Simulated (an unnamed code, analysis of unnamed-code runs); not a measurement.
## Migration in CsBr (Pm-3m): F_Br exchanging with V_Br, charge 0

Wanted: path and barrier of a jump of F in CsBr (Pm-3m) at charge 0. The case: F_Br exchanging with V_Br, in a cell of 32 host atoms with 1 site emptied and F put on another atom's site.

Method: plane-wave PAW DFT, PBE; nudged elastic band between two relaxed defect structures, in the unnamed code.

Most raw output is cut from this account.

## Step 1: Starting point

The cell holds 31 atoms: 16 Cs, 14 Br and 1 F. Its edges and angles: a = 12.407 Å, b = 12.407 Å, c = 12.407 Å, α = 60.0°, β = 60.0°, γ = 60.0°. It derives from CsBr (space group Pm-3m). Nearest the centre at fractional (0.500, 0.250, 0.250): F18 at 2.19 Å, Cs17 at 3.10 Å, Cs24 at 3.10 Å, Cs20 at 3.10 Å, Cs2 at 3.10 Å, Br23 at 4.90 Å, Br22 at 4.90 Å, Br27 at 4.90 Å.

The cell's shortest repeat is 12.4 Å.

## Step 2: Relaxation of the start point, charge 0

The ends come first: from an unrelaxed start the top is counted from too high an energy, and the barrier comes out too low. Small random displacements break the symmetry of the ideal sites, so that the defect can distort if it gains by it. The cell holds an odd number of electrons, so the run is spin-polarised with the moment held at 1 μB.

Contents of q0_M1.start/input.yaml:

```yaml
crystal:
  lattice:
    - [0.0, 8.77293624, 8.77293624]
    - [8.77293624, 0.0, 8.77293624]
    - [8.77293624, 8.77293624, 0.0]
  atoms:
    - { symbol: Cs, position: [0.0, 0.0, 0.0] }
    - { symbol: Cs, position: [0.25, 0.25, 0.25] }
    - { symbol: Br, position: [0.125, 0.125, 0.125] }
    - { symbol: Cs, position: [0.0, 0.0, 0.5] }
    - { symbol: Cs, position: [0.25, 0.25, 0.75] }
    - { symbol: Br, position: [0.125, 0.125, 0.625] }
    - { symbol: Br, position: [0.375, 0.375, 0.875] }
    - { symbol: Cs, position: [0.0, 0.5, 0.0] }
[... 19 atom lines left out ...]
    - { symbol: Cs, position: [0.5, 0.5, 0.5] }
    - { symbol: Cs, position: [0.75, 0.75, 0.75] }
    - { symbol: Br, position: [0.625, 0.625, 0.625] }
    - { symbol: Br, position: [0.875, 0.875, 0.875] }
basis:
  ecutwfc: 420
  xc_grid: 2
hamiltonian:
  xc: pbe
kpoints:
  mp_grid: { grid: [1, 1, 1], shift: [0.25, 0.25, 0.25] }
magnetization:
  spin_polarized: true
  initial_magnetization: 1
  spin_locking: { lock_magnetization: hard }
scf:
  occupations: { method: fixed }
  max_iter: 100
output:
  forces: true
relax:
  f_tol: 0.02
  max_steps: 70
  random_displacement: { amplitude: 0.03, seed: 1650 }
```

On the command line:

```
$ dft run input.yaml --threads 4 --pin off --max-ram 7536MiB --backend cpu --events-out ev --progress --plain --runs-dir out
```

Elapsed: 3.4 min, on 4 threads of Arm Neoverse V2, shared host; peak memory 2.4 GiB.

Relaxation path:

| step | energy less that of the first step (eV) | largest force component (eV/Å) |
| --- | --- | --- |
| 1 | 0.0000 | 0.1588 |
| 2 | -0.0811 | 0.0800 |
| 3 | -0.1231 | 0.0242 |
| 4 | -0.1281 | 0.0280 |
| 5 | -0.1325 | 0.0592 |
| 6 | -0.1491 | 0.1105 |
| 7 | -0.2002 | 0.1768 |
| 8 | -0.2697 | 0.2003 |
| 9 | -0.3268 | 0.1445 |
| 10 | -0.3717 | 0.0911 |
| 11 | -0.3980 | 0.0162 |
| 12 | -0.3980 | 0.0161 |
| 13 | -0.3981 | 0.0331 |
| 14 | -0.4010 | 0.0028 |
| 15 | -0.4010 | 0.0027 |

The atoms that moved most (Å, from the sites as typed, ahead of the random displacement, the mean shift of all atoms taken out):

| atom | dx | dy | dz | length |
| --- | --- | --- | --- | --- |
| F18 | -1.282 | -0.002 | -0.004 | 1.282 |
| Br31 | -0.356 | 0.000 | 0.000 | 0.356 |
| Cs21 | 0.074 | 0.191 | -0.187 | 0.278 |
| Cs1 | 0.067 | -0.190 | -0.190 | 0.277 |
| Cs25 | 0.074 | -0.186 | 0.190 | 0.276 |
| Cs16 | 0.064 | 0.190 | 0.189 | 0.275 |
| Br14 | -0.212 | 0.000 | 0.000 | 0.212 |
| Cs28 | 0.084 | 0.095 | 0.095 | 0.158 |

Final coordinates:

```xyz
31
Lattice="0.0000 8.7729 8.7729 8.7729 0.0000 8.7729 8.7729 8.7729 0.0000" Properties=species:S:1:pos:R:3 pbc="T T T"
Cs    0.0689   -0.1899   -0.1942
Cs    4.4674    4.2953    4.2916
Br    2.2319    2.1862    2.1825
Cs    4.4090    4.3787    0.0018
Cs    8.8522    8.8629    4.2920
Br    6.6543    6.5786    2.2373
Br   11.0683   11.0621    6.5756
Cs    4.4090    0.0054    4.3748
Cs    8.8526    4.2958    8.8590
Br    6.6545    2.2412    6.5745
Br   11.0683    6.5794   11.0573
Cs    8.8508    4.2990    4.2946
Cs   13.1827    8.7811    8.7774
Br   10.7555    6.5794    6.5752
Br   15.3870   10.9621   10.9586
Cs    0.0654    4.5759    4.5713
Cs    4.4710    8.8633    8.8592
F     0.9128    6.5772    6.5710
Br    6.6144   10.9692   10.9650
Cs    4.4732    8.8567    4.2961
Cs    8.8485   13.3505    8.5816
Br    6.6550   10.9176    6.5764
Br   11.0682   15.3527   10.8618
Cs    4.4742    4.2992    8.8535
Cs    8.8488    8.5867   13.3452
Br    6.6551    6.5804   10.9137
Br   11.0682   10.8670   15.3489
Cs    8.8585    8.8678    8.8637
Cs   13.1778   13.1508   13.1471
Br   11.0138   10.9712   10.9685
Br   14.9986   15.3523   15.3487
```

Neighbours of F18 at the end:

| atom | distance (Å) |
| --- | --- |
| Cs16 | 2.953 |
| Cs25 | 2.955 |
| Cs21 | 2.957 |
| Cs1 | 2.961 |
| Br31 | 3.460 |
| Br11 | 4.504 |
| Br7 | 4.505 |
| Br27 | 4.507 |
| Br23 | 4.508 |

This step gave:

| Property | Result |
| --- | --- |
| free energy | -130556.3313 eV |
| total moment | 1 μB |
| integral of the absolute spin density | 1.011 μB |
| spin contamination | 1.61e-4 |
| largest move from the ideal geometry of this structure, a common shift of the far atoms taken out | 1.305 Å |

The relaxation gained 0.401 eV and ended with a largest force component of 0.0027 eV/Å.

## Step 3: Relaxation of the end point, charge 0

The end point is relaxed in the same cell and settings, so that the two energies compare.

Contents of q0_M1.end/input.yaml:

```yaml
crystal:
  lattice:
    - [0.0, 8.77293624, 8.77293624]
    - [8.77293624, 0.0, 8.77293624]
    - [8.77293624, 8.77293624, 0.0]
  atoms:
    - { symbol: Cs, position: [0.0, 0.0, 0.0] }
    - { symbol: Cs, position: [0.25, 0.25, 0.25] }
[... 3 atom lines left out ...]
    - { symbol: Br, position: [0.125, 0.125, 0.625] }
    - { symbol: Br, position: [0.375, 0.375, 0.875] }
[... 2 atom lines left out ...]
    - { symbol: Br, position: [0.125, 0.625, 0.125] }
[... 6 atom lines left out ...]
    - { symbol: Cs, position: [0.75, 0.25, 0.25] }
    - { symbol: F, position: [0.375, 0.375, 0.375] }
[... 1 atom line left out ...]
    - { symbol: Cs, position: [0.5, 0.0, 0.5] }
[... 1 atom line left out ...]
    - { symbol: Br, position: [0.625, 0.125, 0.625] }
    - { symbol: Br, position: [0.875, 0.375, 0.875] }
    - { symbol: Cs, position: [0.5, 0.5, 0.0] }
[... 1 atom line left out ...]
    - { symbol: Br, position: [0.625, 0.625, 0.125] }
    - { symbol: Br, position: [0.875, 0.875, 0.375] }
[... 3 atom lines left out ...]
    - { symbol: Br, position: [0.875, 0.875, 0.875] }
basis:
  ecutwfc: 420
  xc_grid: 2
hamiltonian:
  xc: pbe
kpoints:
  mp_grid: { grid: [1, 1, 1], shift: [0.25, 0.25, 0.25] }
magnetization:
  spin_polarized: true
  initial_magnetization: 1
  spin_locking: { lock_magnetization: hard }
scf:
  occupations: { method: fixed }
  max_iter: 100
output:
  forces: true
relax:
  f_tol: 0.02
  max_steps: 70
  random_displacement: { amplitude: 0.03, seed: 1650 }
```

It took 3.6 min on 4 threads; peak memory 2.4 GiB; 14 min of CPU time.

Relaxation path:

| step | energy less that of the first step (eV) | largest force component (eV/Å) |
| --- | --- | --- |
| 1 | 0.0000 | 0.1374 |
| 2 | -0.0657 | 0.0743 |
| 3 | -0.1014 | 0.0312 |
| 4 | -0.1071 | 0.0493 |
| 5 | -0.1112 | 0.0713 |
| 6 | -0.1370 | 0.1312 |
| 7 | -0.1842 | 0.1658 |
| 8 | -0.2561 | 0.1841 |
| 9 | -0.3243 | 0.1865 |
| 10 | -0.3745 | 0.1436 |
| 11 | -0.4122 | 0.1046 |
| 12 | -0.4291 | 0.0359 |
| 13 | -0.4184 | 0.0601 |
| 14 | -0.4335 | 0.0091 |
| 15 | -0.4336 | 0.0084 |

Relaxation step 13 was tried and not accepted.

The atoms that moved most (Å, from the sites as typed, ahead of the random displacement, the mean shift of all atoms taken out):

| atom | dx | dy | dz | length |
| --- | --- | --- | --- | --- |
| F18 | -1.559 | 0.001 | 0.003 | 1.559 |
| Br14 | -0.243 | 0.000 | 0.000 | 0.243 |
| Cs2 | 0.060 | 0.157 | 0.156 | 0.230 |
| Cs17 | 0.073 | -0.151 | -0.152 | 0.226 |
| Cs24 | 0.070 | 0.148 | -0.150 | 0.222 |
| Cs20 | 0.070 | -0.148 | 0.147 | 0.220 |
| Cs28 | 0.127 | 0.094 | 0.095 | 0.184 |
| Cs5 | 0.124 | 0.084 | -0.093 | 0.176 |

Neighbours of F18 at the end:

| atom | distance (Å) |
| --- | --- |
| Cs17 | 2.939 |
| Cs2 | 2.939 |
| Cs24 | 2.945 |
| Cs20 | 2.948 |
| Br26 | 4.583 |
| Br22 | 4.584 |
| Br10 | 4.587 |
| Br6 | 4.588 |

Read from the output:

* free energy: -130556.3883 eV
* total moment: 1 μB
* integral of the absolute spin density: 1.014 μB
* spin contamination: 2.31e-4
* largest move from the ideal geometry of this structure, a common shift of the far atoms taken out: 1.582 Å

The relaxation gained 0.434 eV and ended with a largest force component of 0.0084 eV/Å. The end lies 0.057 eV below the start.

## Step 4: Nudged elastic band, charge 0

7 movable images are laid between the ends on straight lines. Each image feels the true force across the path and a spring force along it. The highest image is set to climb to the top of the path.

This step: plane-wave PAW DFT, PBE; nudged elastic band between two relaxed defect structures.

Contents of q0_M1.neb/input.yaml:

```yaml
crystal:
  lattice:
    - [0.0, 8.77293624, 8.77293624]
    - [8.77293624, 0.0, 8.77293624]
    - [8.77293624, 8.77293624, 0.0]
  atoms:
    - { symbol: Cs, position: [-0.02581825, 0.0036838, 0.00416644] }
    - { symbol: Cs, position: [0.23478271, 0.25439909, 0.25482284] }
    - { symbol: Br, position: [0.12178528, 0.1269927, 0.12741036] }
    - { symbol: Cs, position: [-0.00162755, 0.00183019, 0.50073761] }
    - { symbol: Cs, position: [0.24522373, 0.24400339, 0.76503398] }
    - { symbol: Br, position: [0.12319476, 0.13182766, 0.62667436] }
    - { symbol: Br, position: [0.37441666, 0.37512037, 0.88652023] }
    - { symbol: Cs, position: [-0.00164317, 0.5003128, 0.00225877] }
    - { symbol: Cs, position: [0.24519452, 0.76461473, 0.24446746] }
    - { symbol: Br, position: [0.12317141, 0.62623794, 0.13229172] }
    - { symbol: Br, position: [0.37435164, 0.88603428, 0.37560956] }
    - { symbol: Cs, position: [-0.01466047, 0.50419217, 0.50468504] }
    - { symbol: Cs, position: [0.24938996, 0.75111462, 0.75154584] }
    - { symbol: Br, position: [0.13673078, 0.61275568, 0.61322965] }
    - { symbol: Br, position: [0.37237762, 0.87675856, 0.87715525] }
    - { symbol: Cs, position: [0.51760238, 0.00346587, 0.00398641] }
    - { symbol: Cs, position: [0.75524613, 0.25458558, 0.25505398] }
    - { symbol: F, position: [0.69734227, 0.05166766, 0.05237675] }
    - { symbol: Br, position: [0.87312803, 0.37673842, 0.37721842] }
    - { symbol: Cs, position: [0.49467791, -0.00498238, 0.51487] }
    - { symbol: Cs, position: [0.74567919, 0.23250991, 0.77610373] }
    - { symbol: Br, position: [0.61775198, 0.13187467, 0.62670782] }
    - { symbol: Br, position: [0.86324648, 0.37485978, 0.8867652] }
    - { symbol: Cs, position: [0.49462144, 0.51456475, -0.00456923] }
    - { symbol: Cs, position: [0.74564599, 0.77552783, 0.23312024] }
    - { symbol: Br, position: [0.61775034, 0.62626579, 0.13232524] }
    - { symbol: Br, position: [0.86332242, 0.88625539, 0.3753717] }
    - { symbol: Cs, position: [0.50570489, 0.50463595, 0.50511176] }
    - { symbol: Cs, position: [0.74775985, 0.75083765, 0.75126151] }
    - { symbol: Br, position: [0.62270992, 0.62755966, 0.62786732] }
    - { symbol: Br, position: [0.89493718, 0.85461694, 0.85502721] }
basis:
  ecutwfc: 420
  xc_grid: 2
hamiltonian:
  xc: pbe
kpoints:
  mp_grid: { grid: [1, 1, 1], shift: [0.25, 0.25, 0.25] }
magnetization:
  spin_polarized: true
  initial_magnetization: 1
  spin_locking: { lock_magnetization: hard }
scf:
  occupations: { method: fixed }
  max_iter: 100
output:
  forces: true
neb:
  images: 7
  f_tol: 0.05
  climbing: true
  initial_path: linear
  max_iterations: 45
  order_check: false
  final_atoms:
    - { symbol: Cs, position: [0.00423766, -0.00206466, -0.00154838] }
    - { symbol: Cs, position: [0.26772149, 0.25125596, 0.25178442] }
[... 4 atom lines left out ...]
    - { symbol: Br, position: [0.37691022, 0.37412833, 0.88005558] }
[... 2 atom lines left out ...]
    - { symbol: Br, position: [0.1286884, 0.62251341, 0.13583909] }
    - { symbol: Br, position: [0.37684876, 0.87962334, 0.3746068] }
[... 5 atom lines left out ...]
    - { symbol: Cs, position: [0.73179781, 0.25201155, 0.2525712] }
    - { symbol: F, position: [0.46730162, 0.28412611, 0.28442639] }
[... 1 atom line left out ...]
    - { symbol: Cs, position: [0.49920204, 0.01873456, 0.48548872] }
[... 1 atom line left out ...]
    - { symbol: Br, position: [0.61549156, 0.13562554, 0.62297774] }
    - { symbol: Br, position: [0.87160064, 0.37419436, 0.87996858] }
    - { symbol: Cs, position: [0.49916066, 0.48492241, 0.01933827] }
[... 1 atom line left out ...]
    - { symbol: Br, position: [0.61560651, 0.62250602, 0.13604595] }
    - { symbol: Br, position: [0.8716236, 0.87954397, 0.37465276] }
[... 3 atom lines left out ...]
    - { symbol: Br, position: [0.88135642, 0.86983484, 0.87021754] }
```

Wall time 17 min (4 threads); peak memory 5.3 GiB; 60 min of CPU time.

Images along the path:

| image | path (Å) | energy (eV) | F18: x, y, z (Å) |
| --- | --- | --- | --- |
| 0 | 0.000 | 0.0000 | 0.913, 6.577, 6.571 |
| 1 | 0.529 | 0.0578 | 1.323, 6.577, 6.572 |
| 2 | 1.058 | 0.1986 | 1.775, 6.579, 6.572 |
| 3 | 1.586 | 0.2745 | 2.240, 6.580, 6.573 |
| 4 | 2.217 | 0.1678 | 2.796, 6.583, 6.577 |
| 5 | 2.848 | -0.0049 | 3.366, 6.587, 6.582 |
| 6 | 3.479 | -0.0502 | 3.950, 6.589, 6.585 |
| 7 | 4.110 | 0.0027 | 4.427, 6.593, 6.589 |
| 8 | 4.740 | -0.0570 | 4.988, 6.595, 6.592 |

This step gave:

```
free energy                           : -130556.0568 eV
total moment                          : 1 μB
integral of the absolute spin density : 1.012 μB
spin contamination                    : 1.94e-4
barrier forward                       : 0.2745 eV
barrier backward                      : 0.3315 eV
end less start                        : -0.05700 eV
hop length                            : 4.075 Å
```

Track of the atom that was set to move:

| image | x (Å) | y (Å) | z (Å) | nearest neighbour | distance (Å) |
| --- | --- | --- | --- | --- | --- |
| 0 | 0.913 | 6.577 | 6.571 | Cs | 2.953 |
| 1 | 1.323 | 6.577 | 6.572 | Cs | 3.082 |
| 2 | 1.775 | 6.579 | 6.572 | Cs | 3.331 |
| 3 | 2.24 | 6.58 | 6.573 | Cs | 3.651 |
| 4 | 2.796 | 6.583 | 6.577 | Cs | 3.281 |
| 5 | 3.366 | 6.587 | 6.582 | Cs | 3.027 |
| 6 | 3.95 | 6.589 | 6.585 | Cs | 2.918 |
| 7 | 4.427 | 6.593 | 6.589 | Cs | 2.909 |
| 8 | 4.988 | 6.595 | 6.592 | Cs | 2.939 |

The band met its tolerance of 0.05 eV/Å after 4 iterations, with image 3 on top (the start counts as 0). F18, which moves farthest between the ends, has 4 Cs at 2.95 Å nearest at the start and 8 Cs at 3.65 to 3.68 Å at the top. The path has 2 maxima, and only the highest was climbed.

## Step 5: Single point at the start point, PBEsol

Three single points with PBEsol show how much the barrier depends on that choice; lattice and path are kept. The start is shown; top and end are run alike.

This step: plane-wave PAW DFT, PBEsol; single point of a defect supercell on a structure of the PBE path.

Contents of q0_M1.start.pbesol/input.yaml:

```yaml
crystal:
  lattice:
    - [0.0, 8.77293624, 8.77293624]
    - [8.77293624, 0.0, 8.77293624]
    - [8.77293624, 8.77293624, 0.0]
  atoms:
    - { symbol: Cs, position: [-0.02581825, 0.0036838, 0.00416644] }
    - { symbol: Cs, position: [0.23478271, 0.25439909, 0.25482284] }
[... 4 atom lines left out ...]
    - { symbol: Br, position: [0.37441666, 0.37512037, 0.88652023] }
[... 2 atom lines left out ...]
    - { symbol: Br, position: [0.12317141, 0.62623794, 0.13229172] }
    - { symbol: Br, position: [0.37435164, 0.88603428, 0.37560956] }
[... 5 atom lines left out ...]
    - { symbol: Cs, position: [0.75524613, 0.25458558, 0.25505398] }
    - { symbol: F, position: [0.69734227, 0.05166766, 0.05237675] }
[... 1 atom line left out ...]
    - { symbol: Cs, position: [0.49467791, -0.00498238, 0.51487] }
[... 1 atom line left out ...]
    - { symbol: Br, position: [0.61775198, 0.13187467, 0.62670782] }
    - { symbol: Br, position: [0.86324648, 0.37485978, 0.8867652] }
    - { symbol: Cs, position: [0.49462144, 0.51456475, -0.00456923] }
[... 1 atom line left out ...]
    - { symbol: Br, position: [0.61775034, 0.62626579, 0.13232524] }
    - { symbol: Br, position: [0.86332242, 0.88625539, 0.3753717] }
[... 3 atom lines left out ...]
    - { symbol: Br, position: [0.89493718, 0.85461694, 0.85502721] }
basis:
  ecutwfc: 420
  xc_grid: 2
hamiltonian:
  xc: pbesol
kpoints:
  mp_grid: { grid: [1, 1, 1], shift: [0.25, 0.25, 0.25] }
magnetization:
  spin_polarized: true
  initial_magnetization: 1
  spin_locking: { lock_magnetization: hard }
scf:
  occupations: { method: fixed }
  max_iter: 100
output:
  forces: true
  eigenvalues: true
checkpoint:
  write: "../q0_M1.start.pbesol.run"
  compress: false
  write_wavefunctions: false
  write_every: 100000
```

Wall time 36 s (4 threads); peak memory 2.5 GiB.

Numbers from this step:

```yaml
free_energy: -128534.8997 eV
total_moment: 1 μB
integral_of_the_absolute_spin_density: 1.021 μB
spin_contamination: 4.00e-4
```

## Step 6: Barrier from single points, PBEsol

Analysis of the runs above: barrier from PBEsol single points on the PBE path.

It gives:

```
barrier forward  : 0.4544 eV
barrier backward : 0.4744 eV
end less start   : -0.01999 eV
```

This gives 0.454 eV against the band's 0.274 eV.

## Step 7: Single point at the start point, r2SCAN

Three single points with a meta-GGA, at its higher cutoff of 500 eV, show what it does to the barrier on the path found. The start is shown; top and end are run alike.

This step: plane-wave PAW DFT, r2SCAN; single point of a defect supercell on a structure of the PBE path.

q0_M1.start.r2scan/input.yaml, as its differences from q0_M1.start.pbesol/input.yaml of step 5:

```diff
@@ -28,6 +28,6 @@
 basis:
-  ecutwfc: 420
+  ecutwfc: 500
   xc_grid: 2
 hamiltonian:
-  xc: pbesol
+  xc: r2scan
 kpoints:
@@ -45,3 +45,3 @@
 checkpoint:
-  write: "../q0_M1.start.pbesol.run"
+  write: "../q0_M1.start.r2scan.run"
   compress: false
```

Wall time 80 s (4 threads); peak memory 3.7 GiB.

Read from the output:

- free energy: -130943.1814 eV
- total moment: 1 μB
- integral of the absolute spin density: 1.024 μB
- spin contamination: 4.22e-4

## Step 8: Barrier from single points, r2SCAN

Analysis of the runs above: barrier from r2SCAN single points on the PBE path.

It gives:

| Quantity | Value |
| --- | --- |
| barrier forward | 0.3312 eV |
| barrier backward | 0.2897 eV |
| end less start | 0.04148 eV |

This gives 0.331 eV against the band's 0.274 eV.

(Continued in part 2 of 2.)

[Logs are printed without paths, hosts, clocks, repeated set-up lines and the standing remarks that a program may print on its own settings, such as how far it seeks lower states.]

[Hosts, paths, dates, database ids (printed as entryN), source tags and the programs' standing remarks are cut or masked in the printed files.]
